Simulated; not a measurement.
**Where V_O (site 2) puts its levels in the gap of B2O3 (Cmc2_1)**

Wanted: the transition levels of a vacancy in B2O3 (Cmc2_1), from a cell of 40 host atoms with 1 O taken out.

Main program and level: unnamed code; place-levels on HSE06 runs: charge-transition levels and formation energies with image-charge correction and potential alignment at the atomic sites.

Most raw output is cut from this account.

### Step 1. Set-up

The cell holds 39 atoms: 16 B and 23 O. Cell: a = 6.203 Å, b = 8.851 Å, c = 9.090 Å, α = 40.4°, β = 67.7°, γ = 71.9°. It derives from B2O3 (space group Cmc2_1). Nearest the centre at fractional (0.371, 0.711, 0.499): B3 at 1.50 Å, B10 at 1.51 Å, B6 at 1.51 Å, O22 at 2.37 Å, O38 at 2.39 Å, O37 at 2.39 Å, O35 at 2.40 Å, O32 at 2.40 Å.

Screening for the image-charge correction: ε∞ = (3.12, 2.97, 3.02), ε0 = (6.32, 6.24, 6.26), from a response run on this crystal (DFPT, PBEsol) at that run's own cell.

The cell's shortest repeat is 6.2 Å.

### Step 2. What was run first

A transition level is the Fermi level at which two charge states cost the same, so each charge needs its own total energy.

The cell holds 1 electron fewer than the neutral one, with a uniform background that keeps it neutral on the whole. The electron count is odd, so at least one spin is unpaired; this run locks the moment at 1 μB.

One of the inputs; charge, spin and start change from state to state.

File qp1_M1.ideal/input.yaml:

```yaml
crystal:
  lattice:
    - [0.0, -4.62425029, -4.13440522]
    - [7.82613652, 0.0, -4.13440522]
    - [7.82613652, -4.62425029, 0.0]
  atoms:
    - { symbol: B, position: [0.05418, 0.378129, 0.287008] }
    - { symbol: B, position: [0.05418, 0.378129, 0.787008] }
    - { symbol: B, position: [0.55418, 0.878129, 0.287008] }
    - { symbol: B, position: [0.55418, 0.878129, 0.787008] }
    - { symbol: B, position: [0.128129, 0.80418, 0.030683] }
    - { symbol: B, position: [0.128129, 0.80418, 0.530683] }
    - { symbol: B, position: [0.628129, 0.30418, 0.030683] }
    - { symbol: B, position: [0.628129, 0.30418, 0.530683] }
[... 28 atom lines left out ...]
    - { symbol: O, position: [0.251141, 0.330254, 0.379151] }
    - { symbol: O, position: [0.251141, 0.330254, 0.879151] }
    - { symbol: O, position: [0.751141, 0.830254, 0.379151] }
    - { symbol: O, position: [0.751141, 0.830254, 0.879151] }
  supercell: [1, 1, 1]
  defects: [{ vacancy: 28 }]
total_charge: 1
basis:
  ecutwfc: 420
  xc_grid: 2
hamiltonian:
  xc: pbesol
kpoints:
  mp_grid: { grid: [1, 1, 1] }
magnetization:
  spin_polarized: true
  initial_magnetization: 1
  spin_locking: { lock_magnetization: hard }
scf:
  occupations: { method: fermi_dirac, width: 0.01 }
  max_iter: 80
output:
  forces: true
  charged_corrections:
    epsilon: [3.12, 2.97, 3.02]
    static_epsilon: [6.32, 6.24, 6.26]
    defect_position: [0.370849, 0.710547, 0.498859]
  eigenvalues: true
checkpoint:
  write: "../qp1_M1.ideal.run"
  compress: false
  write_wavefunctions: false
  write_every: 100000
```

Launch:

```console
$ dft run input.yaml --threads 4 --pin off --max-ram 9420MiB --backend cpu --events-out ev --progress --plain --runs-dir out
```

Exact exchange opens the gap and lessens the self-interaction that spreads bound carriers; this run is a single point, since a relaxation would cost many times more.

The run of this state that the levels use, under HSE06:

File qp1_M1.hyb/input.yaml:

```yaml
crystal:
  checkpoint: "../qp1_M1.relax.run"
  host: checkpoint
total_charge: 1
basis:
  ecutwfc: 420
  xc_grid: 2
hamiltonian:
  xc: hse06
kpoints:
  mp_grid: { grid: [1, 1, 1] }
magnetization:
  spin_polarized: true
  initial_magnetization: 1
  spin_locking: { lock_magnetization: hard }
scf:
  occupations: { method: fixed }
  max_iter: 80
output:
  forces: true
  charged_corrections:
    epsilon: [3.12, 2.97, 3.02]
    static_epsilon: [6.32, 6.24, 6.26]
    defect_position: [0.370849, 0.710547, 0.498859]
  eigenvalues: true
  eigenstates: { localisation: true }
  populations: true
  efg: {}
  write_density: true
  write_potential: true
  volumetric_format: npy
checkpoint:
  read: "../qp1_M1.relax.run"
  write: "../qp1_M1.hyb.run"
  compress: false
  write_wavefunctions: false
  write_every: 100000
```

First single points under PBEsol at the zone centre alone; times on 4 threads of Arm Neoverse V1, shared host:

```csv
charge,moment (μB),occupations,outcome,time
0,0,fermi-dirac,converged,2.8 s
+1,1,fermi-dirac,converged,4.5 s
+2,0,fermi-dirac,converged,2.7 s
```

Relaxations under PBEsol at the zone centre alone; times on 4 threads of Arm Neoverse V1, shared host:

```csv
charge,moment (μB),occupations,outcome,steps,largest displacement against the far atoms (Å),time
0,0,fixed,converged,8,0.17,10 s
+1,1,fixed,converged,7,0.21,18 s
+2,0,fixed,converged,7,0.47,9.5 s
```

Single points under HSE06 at the zone centre alone; times on 4 threads of Arm Neoverse V1, shared host:

```csv
charge,moment (μB),occupations,outcome,time
0,0,fixed,converged,18 s
+1,1,fixed,converged,50 s
+2,0,fixed,converged,18 s
```

Distances (Å) from the ideal centre to the nearest atoms after relaxation with PBEsol:

```csv
charge,moment (μB),1.,2.,3.,4.,5.,6.
0,0,B 1.37,B 1.41,B 1.45,O 2.29,O 2.31,O 2.32
+1,1,B 1.58,B 1.71,B 1.72,O 2.35,O 2.36,O 2.36
+2,0,B 1.85,B 1.95,B 1.98,O 2.34,O 2.34,O 2.36
```

### Step 3. place-levels, PBEsol, the zone centre alone

File levels.relax.yaml:

```yaml
host:
  run: host.relax.run
states: [q0.relax.run, qp1_M1.relax.run, qp2.relax.run]
chemical_potentials:
  O:
    energy: -558.282649
    dataset: "<sha256 of the dataset>"
```

Launch:

```console
$ dft place-levels levels.relax.yaml -- --threads 4 --pin off --max-ram 9420MiB
```

Wall time 0.11 s (4 threads of Arm Neoverse V1, shared host).

Under PBEsol the gap is 8.41 eV, (+2/+1) 2.46, (+1/0) 1.85 eV; the steps are inverted, so the lowest state changes at (+2/0) 2.15 eV.

### Step 4. Placing the levels, PBEsol, one point at (¼, ¼, ¼)

The energy is taken again at one point at (¼, ¼, ¼), on the same structure.

qp1_M1.quarter/input.yaml, as its differences from qp1_M1.hyb/input.yaml of step 2:

```diff
@@ -8,5 +8,5 @@
 hamiltonian:
-  xc: hse06
+  xc: pbesol
 kpoints:
-  mp_grid: { grid: [1, 1, 1] }
+  mp_grid: { grid: [1, 1, 1], shift: [0.25, 0.25, 0.25] }
 magnetization:
@@ -33,3 +33,3 @@
   read: "../qp1_M1.relax.run"
-  write: "../qp1_M1.hyb.run"
+  write: "../qp1_M1.quarter.run"
   compress: false
```

The job ended after 12 s (4 threads; peak memory 0.76 GiB; 41 s of CPU time).

File levels.quarter.yaml:

```yaml
host:
  run: host.quarter.run
states: [q0.quarter.run, qp1_M1.quarter.run, qp2.quarter.run]
geometry_from:
  q0.quarter.run: q0.relax.run
  qp1_M1.quarter.run: qp1_M1.relax.run
  qp2.quarter.run: qp2.relax.run
  host.quarter.run: host.relax.run
chemical_potentials:
  O:
    energy: -558.282649
    dataset: "<sha256 of the dataset>"
```

Launch:

```console
$ dft place-levels levels.quarter.yaml -- --threads 4 --pin off --max-ram 9420MiB
```

Wall time 0.19 s (4 threads).

Under PBEsol the gap is 8.41 eV, (+2/+1) 2.56, (+1/0) 1.97 eV; the steps are inverted, so the lowest state changes at (+2/0) 2.26 eV; the stage before (PBEsol, at other k-points) gave a gap of 8.41 eV and levels within 0.12 eV of these.

### Step 5. place-levels, PBEsol, a 2×2×2 shifted mesh

The energy is taken again at a 2×2×2 shifted mesh, on the same structure.

File qp1_M1.mesh/input.yaml:

```yaml
crystal:
  checkpoint: "../qp1_M1.relax.run"
  host: checkpoint
total_charge: 1
basis:
  ecutwfc: 420
  xc_grid: 2
hamiltonian:
  xc: pbesol
kpoints:
  mp_grid: { grid: [2, 2, 2], shift: [0.5, 0.5, 0.5] }
magnetization:
  spin_polarized: true
  initial_magnetization: 1
  spin_locking: { lock_magnetization: hard }
scf:
  occupations: { method: fixed }
  max_iter: 80
output:
  forces: true
  charged_corrections:
    epsilon: [3.12, 2.97, 3.02]
    static_epsilon: [6.32, 6.24, 6.26]
    defect_position: [0.370849, 0.710547, 0.498859]
  eigenvalues: true
checkpoint:
  read: "../qp1_M1.relax.run"
  write: "../qp1_M1.mesh.run"
  compress: false
  write_wavefunctions: false
  write_every: 100000
```

The job ended after 20 s (4 threads; peak memory 1.1 GiB).

File levels.mesh.yaml:

```yaml
host:
  run: host.mesh.run
states: [q0.mesh.run, qp1_M1.mesh.run, qp2.mesh.run]
geometry_from:
  q0.mesh.run: q0.relax.run
  qp1_M1.mesh.run: qp1_M1.relax.run
  qp2.mesh.run: qp2.relax.run
  host.mesh.run: host.relax.run
chemical_potentials:
  O:
    energy: -558.282649
    dataset: "<sha256 of the dataset>"
```

Launch:

```console
$ dft place-levels levels.mesh.yaml -- --threads 4 --pin off --max-ram 9420MiB
```

It took 0.19 s on 4 threads.

Under PBEsol the gap is 8.42 eV, (+2/+1) 2.61, (+1/0) 2.06 eV; the steps are inverted, so the lowest state changes at (+2/0) 2.34 eV; the stage before (PBEsol, at other k-points) gave a gap of 8.41 eV and levels within 0.09 eV of these.

### Step 6. What a wrong or other choice does

In this try the input is made faulty on purpose, to show what that does.

Another version of the file is tried.

levels.mesh.try.yaml is levels.mesh.yaml with these lines changed:

```diff
-  run: host.mesh.run
+  run: q0.mesh.run
-  host.mesh.run: host.relax.run
```

Launch:

```console
$ dft place-levels levels.mesh.try.yaml -- --threads 4 --pin off --max-ram 9420MiB
```

Wall time 0.16 s (4 threads of Arm Neoverse V1, shared host).

The change: a defect cell named as host.

The command refused this file.

### Step 7. Placing the levels, PBEsol, a 2×2×2 Γ-centred mesh

The energy is taken again at a 2×2×2 Γ-centred mesh, on the same structure.

qp1_M1.mesh0/input.yaml, as its differences from qp1_M1.mesh/input.yaml of step 5:

```diff
@@ -10,3 +10,3 @@
 kpoints:
-  mp_grid: { grid: [2, 2, 2], shift: [0.5, 0.5, 0.5] }
+  mp_grid: { grid: [2, 2, 2] }
 magnetization:
@@ -27,3 +27,3 @@
   read: "../qp1_M1.relax.run"
-  write: "../qp1_M1.mesh.run"
+  write: "../qp1_M1.mesh0.run"
   compress: false
```

It took 18 s on 4 threads; peak memory 1.4 GiB.

File levels.mesh0.yaml:

```yaml
host:
  run: host.mesh0.run
states: [q0.mesh0.run, qp1_M1.mesh0.run, qp2.mesh0.run]
geometry_from:
  q0.mesh0.run: q0.relax.run
  qp1_M1.mesh0.run: qp1_M1.relax.run
  qp2.mesh0.run: qp2.relax.run
  host.mesh0.run: host.relax.run
chemical_potentials:
  O:
    energy: -558.282649
    dataset: "<sha256 of the dataset>"
```

Launch:

```console
$ dft place-levels levels.mesh0.yaml -- --threads 4 --pin off --max-ram 9420MiB
```

Run time: 0.2 s. Hardware: 4 threads.

Under PBEsol the gap is 8.42 eV, (+2/+1) 2.61, (+1/0) 2.06 eV; the steps are inverted, so the lowest state changes at (+2/0) 2.34 eV.

### Step 8. place-levels, PBEsol, a 3×3×3 Γ-centred mesh

The energy is taken again at a 3×3×3 Γ-centred mesh, on the same structure.

qp1_M1.mesh3/input.yaml, as its differences from qp1_M1.mesh0/input.yaml of step 7:

```diff
@@ -10,3 +10,3 @@
 kpoints:
-  mp_grid: { grid: [2, 2, 2] }
+  mp_grid: { grid: [3, 3, 3] }
 magnetization:
@@ -27,3 +27,3 @@
   read: "../qp1_M1.relax.run"
-  write: "../qp1_M1.mesh0.run"
+  write: "../qp1_M1.mesh3.run"
   compress: false
```

Elapsed: 62 s, on 4 threads; peak memory 1.6 GiB; 4 min of CPU time.

File levels.mesh3.yaml:

```yaml
host:
  run: host.mesh3.run
states: [q0.mesh3.run, qp1_M1.mesh3.run, qp2.mesh3.run]
geometry_from:
  q0.mesh3.run: q0.relax.run
  qp1_M1.mesh3.run: qp1_M1.relax.run
  qp2.mesh3.run: qp2.relax.run
  host.mesh3.run: host.relax.run
chemical_potentials:
  O:
    energy: -558.282649
    dataset: "<sha256 of the dataset>"
```

Launch:

```console
$ dft place-levels levels.mesh3.yaml -- --threads 4 --pin off --max-ram 9420MiB
```

Elapsed: 0.22 s, on 4 threads.

Under PBEsol the gap is 8.42 eV, (+2/+1) 2.61, (+1/0) 2.06 eV; the steps are inverted, so the lowest state changes at (+2/0) 2.34 eV; the stage before (PBEsol, at other k-points) gave a gap of 8.42 eV and levels within 0.00 eV of these.

### Step 9. A changed set-up

The levels are placed again with one choice changed, to see how much they rest on it.

levels.mesh3.try.yaml is levels.mesh3.yaml with these lines changed:

```diff
+epsilon: 500.0
+static_epsilon: 500.0
```

Launch:

```console
$ dft place-levels levels.mesh3.try.yaml -- --threads 4 --pin off --max-ram 9420MiB
```

The job ended after 0.21 s (4 threads of Arm Neoverse V1, shared host).

The change: a very large dielectric constant, which removes the point-charge term and changes the alignment.

Levels in eV above the valence top; the changed ones are not the defect's:

```csv
,gap (eV),(+2/+1),(+1/0)
changed,8.42,3.46,2.34
as set up,8.42,2.61,2.06
```

The largest shift is 0.85 eV.

### Step 10. Placing the levels, HSE06

A charged cell interacts with its images and the background, and its potential has another zero than the host's. place-levels removes the first by a point-charge model, screened by the static dielectric constant since the ions have relaxed around the charge, and the second by comparing potentials at atoms far from the defect.

The host is a run of the defect-free crystal in the same cutoffs, grids and k-points, so that basis and sampling errors cancel in part in the differences. The host is run in a cell of 20 atoms on a matching mesh. Its band edges are searched through the zone by a band path, so the gap is smaller than, or equal to, that on the mesh. Chemical potentials are energies per atom of O (O2 molecule), run with the same functional and cutoff.

File levels.hyb.yaml:

```yaml
host:
  run: host.hyb.run
states: [q0.hyb.run, qp1_M1.hyb.run, qp2.hyb.run]
geometry_from:
  q0.hyb.run: q0.relax.run
  qp1_M1.hyb.run: qp1_M1.relax.run
  qp2.hyb.run: qp2.relax.run
  host.hyb.run: host.relax.run
chemical_potentials:
  O:
    energy: -564.676429
    dataset: "<sha256 of the dataset>"
```

Launch:

```console
$ dft place-levels levels.hyb.yaml -- --threads 4 --pin off --max-ram 9420MiB
```

Wall time 0.2 s (4 threads).

Under HSE06 the gap is 10.61 eV, (+2/+1) 3.84, (+1/0) 3.27 eV; the steps are inverted, so the lowest state changes at (+2/0) 3.56 eV.

Levels between the charges placed, in eV above the valence top:

```csv
,gap (eV),(+2/+1),(+1/0)
HSE06,10.61,3.84,3.27
```

Corrections by state:

```csv
charge,moment (μB),image terms and alignment (eV),band filling (eV),ε used,"over the lowest of its charge, as the program ranks them, band filling apart (eV)"
+2,0.0,0.806,-,"principal values (6.24, 6.26, 6.32)",0.000
+1,1.0,0.016,-,"principal values (6.24, 6.26, 6.32)",0.000
0,0.0,0.000,-,-,0.000
```

From the program's caveats on the states, each cut to its opening words:

- charge +2, +1 (1 μB): how wide its charge is, is not read beside other atoms or cores, and a band state would take no correction
- charge +2, +1 (1 μB), 0: its only k-point is the zone centre, where a defect's energies can be off by tenths of an eV or more
- charge +2: its displacements don't fall off away from the defect: farther atoms stand 0.032 Å off the host's places
- charge +1 (1 μB): its displacements don't fall off away from the defect: farther atoms stand 0.014 Å off the host's places
- charge +1 (1 μB): flagged: stability check not made
- charge 0: its sublattices stand up to 0.0358 Å off the host's, which by the two runs' forces adds about -0.03 eV to its energy against the host's, and moves the band [...]

Chemical potentials of the elements' reference phases, run alike. Formation energies (elemental references), with the Fermi level at the valence top and at the conduction bottom (gap 10.61 eV):

```csv
charge,at valence top (eV),at conduction bottom (eV),correction included (eV)
+2,-0.19,21.03,0.81
+1,3.65,14.26,0.02
0,6.92,6.92,0.00
```

(Fermi level (eV), lowest formation energy (eV)): (0.00, -0.19), (0.96, 1.74), (1.93, 3.67), (2.89, 5.59), (3.85, 6.92), (4.82, 6.92), (5.79, 6.92), (6.75, 6.92), (7.72, 6.92), (8.68, 6.92), (9.64, 6.92), (10.61, 6.92)

### Step 11. The ladder

Levels between neighbouring charges, in eV above each run's own valence top:

```csv
,gap (eV),(+2/+1),(+1/0),CPU time a state at this stage (restarts are quicker than cold starts)
"PBEsol, zone centre alone (relaxations)",8.41,2.46,1.85,42 s
"PBEsol, (¼, ¼, ¼)",8.41,2.56,1.97,22 s
"PBEsol, 2×2×2 shifted mesh",8.42,2.61,2.06,51 s
"PBEsol, 2×2×2 Γ-centred mesh",8.42,2.61,2.06,44 s
"PBEsol, 3×3×3 Γ-centred mesh",8.42,2.61,2.06,2.7 min
"HSE06 on PBEsol structures, zone centre alone",10.61,3.84,3.27,1.7 min
```

### Step 12. Results

- gap of the host: 10.61 eV (HSE06)
- level (plus 2/plus 1): 3.84 eV above the valence top, not a change between lowest states
- level (plus 1/0): 3.27 eV above the valence top, not a change between lowest states
- level (plus 2/0): 3.56 eV above the valence top
- lowest of the charges placed, just above the valence top (0.02 eV): +2
- lowest of the charges placed, just below the conduction bottom (0.02 eV): 0
- lowest formation energy at mid-gap of the charges run, elemental references: 6.92 eV

In words: Of the charges placed (0, +1 and +2), the lowest changes at 3.56 eV (+2/0) above the valence top, in a gap of 10.61 eV. (+2/0) passes over charge +1, which lies 0.28 eV above the two there; a lower structure or spin state of it, if missed, would change that. Charges above +2 and below 0 were not placed, so these runs say nothing of levels that involve them. States placed: +2 at 0 μB; +1 at 1 μB; 0 at 0 μB. Other spin states or structures, where not listed, weren't placed. Under PBEsol, the change of sampling (one point at (¼, ¼, ¼) against a 3×3×3 Γ-centred mesh) moves a level by 0.09 eV, which is the scale of doubt on levels at the coarser sampling. Under PBEsol, the change of sampling (one point at (¼, ¼, ¼) against a 2×2×2 Γ-centred mesh) moves a level by 0.09 eV, which is the scale of doubt on levels at the coarser sampling. Under PBEsol, the change of sampling (one point at (¼, ¼, ¼) against a 2×2×2 shifted mesh) moves a level by 0.09 eV, which is the scale of doubt on levels at the coarser sampling. Under PBEsol, the change of sampling (the zone centre alone against a 3×3×3 Γ-centred mesh) moves a level by 0.21 eV, which is the scale of doubt on levels at the coarser sampling. Under PBEsol, the change of sampling (the zone centre alone against a 2×2×2 Γ-centred mesh) moves a level by 0.21 eV, which is the scale of doubt on levels at the coarser sampling. Under PBEsol, the change of sampling (the zone centre alone against a 2×2×2 shifted mesh) moves a level by 0.21 eV, which is the scale of doubt on levels at the coarser sampling. Levels were also placed, and are left out here, under PBEsol at 1x1x1 Gamma-centred, since its corrections are too large to trust. Limits: sampling at the zone centre alone can move energies of charged and open-shell states by tenths of an eV or more in cells of this size; the images are only 6.2 Å apart; where a gas molecule sets a chemical potential or the host's formation energy, its binding is uncorrected; the structures are those of PBEsol; force components of up to 0.28 eV/Å remain in a run at the final settings.

[Logs are printed without paths, hosts, clocks, repeated set-up lines and the standing remarks that a program may print on its own settings, such as how far it seeks lower states.]

[Hosts, paths, dates, database ids (printed as entryN), source tags and the programs' standing remarks are cut or masked in the printed files.]

[Where a table of states has a column of steps, it counts the stored structures, which are thinned; the runs took as many ionic steps or more.]

[A defect's name tells the site on which it was built; relaxed atoms can leave that site.]

[For some hosts the program warned that the k-mesh of the response run may be too coarse for force constants and the static dielectric constant; such warnings are not shown here.]
